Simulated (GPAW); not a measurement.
WO3 (Pm-3m), treated twice.

It takes space group Pm-3m (No. 221, cubic). Conventional cell: a = 3.806 Å, b = 3.806 Å, c = 3.806 Å, α = 90.00°, β = 90.00°, γ = 90.00°. W has 6 O at 1.90 Å nearest. O has 2 W at 1.90 Å nearest. Farther neighbours and most contacts between anions are not listed.

```xyz
4
Lattice="3.8062 0.0000 0.0000 0.0000 3.8062 0.0000 0.0000 0.0000 3.8062" Properties=species:S:1:pos:R:3 pbc="T T T"
W     0.0000    0.0000    0.0000
O     0.0000    0.0000    1.9031
O     0.0000    1.9031    0.0000
O     1.9031    0.0000    0.0000
```

The cell and positions are those that the Materials Project relaxed with its own functionals (PBE, PBE+U or r2SCAN), kept fixed. Spin-orbit coupling is left out unless a run names it.

The first (GPAW, G0W0 on LDA, PAW, 4×4×4 mesh, 164 bands, screening to 120 eV, Godby-Needs plasmon pole) moved the gap on the mesh from 0.49 eV to 1.48 eV.

Q: What gap does the second give (GPAW, one-shot PBE0 on LDA, PAW, 4×4×4 mesh, static)?

3.13 eV, that is +1.65 eV from the first. A hybrid holds a fixed share of exchange, and no screening is computed.

The 4×4×4 mesh is coarse for this cell, which bears on the long-range parts of exchange and screening.

Wall times in the study that this comes from, which may hold more runs than are used here (GPAW, WO3, 4 atoms, cutoff 600 eV), all on 4 MPI ranks of Arm Neoverse V2, shared host:

| run | level | k-mesh | bands | screening cutoff | frequencies | wall time |
| --- | --- | --- | --- | --- | --- | --- |
| SCF | LDA | 6×6×6 | – | – | – | 6.8 s |
| states at fixed density | LDA | 4×4×4 | 364 | – | – | 22 s |
| G0W0 | LDA | 4×4×4 | 164 | 120 eV | plasmon pole | 52 s |
| hybrid levels | PBE0 on LDA | 4×4×4 | – | – | – | 3.4 s |

Each time is that of one step. Some steps read the files of earlier runs, which need not all be listed here.

[Paths, hosts, dates, memory and timing lines, banners, echoed tables and standing remarks are left out of the program output.]

[Logs are printed without paths, hosts, clocks, repeated set-up lines and the standing remarks that a program may print on its own settings, such as how far it seeks lower states.]

[Runs of the session that timed out or met a known fault of the program may be left out.]

[Hosts, paths, dates, database ids (printed as entryN), source tags and the programs' standing remarks are cut or masked in the printed files.]
